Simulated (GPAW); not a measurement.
**A GW chain in GPAW: MgSe (F-43m)**

Symmetry: F-43m, No. 216, cubic system. The conventional cell has a = 5.938 Å, b = 5.938 Å, c = 5.938 Å, α = 90.00°, β = 90.00°, γ = 90.00°. Nearest to Mg lie 4 Se at 2.57 Å. Se has 4 Mg at 2.57 Å nearest. Farther neighbours and most contacts between anions are not listed.

```yaml
method: DFT, LDA, plane waves, PAW (and 1 further level or step)
program: GPAW 26.7.0
settings_of_one_run: cutoff 450 eV, GPAW PAW setups 1.2.1 data release, 4×4×4 k-mesh, nbands 479
cost: 3 runs, 49 s in all on 4 MPI ranks of Arm Neoverse V2, shared host (the runs of this entry)
notes: The cell and positions are those that the Materials Project relaxed with its own functionals (PBE, PBE+U or r2SCAN), kept fixed. This is not the form that MgSe usually takes at ambient conditions. Limits: no spin-orbit coupling. Bands and cutoff are finite, so the gap is not at the basis limit. The miss can reach some tenths of an eV and take either sign; the mesh is an error of its own. The 4×4×4 mesh is coarse for this cell, which bears on the long-range parts of exchange and screening.
lda_gap: 2.41 eV, direct
g0w0_gap_on_the_mesh: 4.01 eV
gw_settings: 4×4×4 mesh, 218 bands, screening to 150 eV, Godby-Needs plasmon pole
known_limits: not at the basis limit; no spin-orbit coupling; coarse k mesh
```

G0W0 moves the gap on the mesh from 2.41 eV to 4.01 eV (+1.60 eV), with Z of 0.79 and 0.82 at the edges. Only 1 of the mesh's irreducible points was corrected, so a valley elsewhere could overtake.

[Paths, hosts, dates, memory and timing lines, banners, echoed tables and standing remarks are left out of the program output.]

[Logs are printed without paths, hosts, clocks, repeated set-up lines and the standing remarks that a program may print on its own settings, such as how far it seeks lower states.]

[Runs of the session that timed out or met a known fault of the program may be left out.]

[Hosts, paths, dates, database ids (printed as entryN), source tags and the programs' standing remarks are cut or masked in the printed files.]
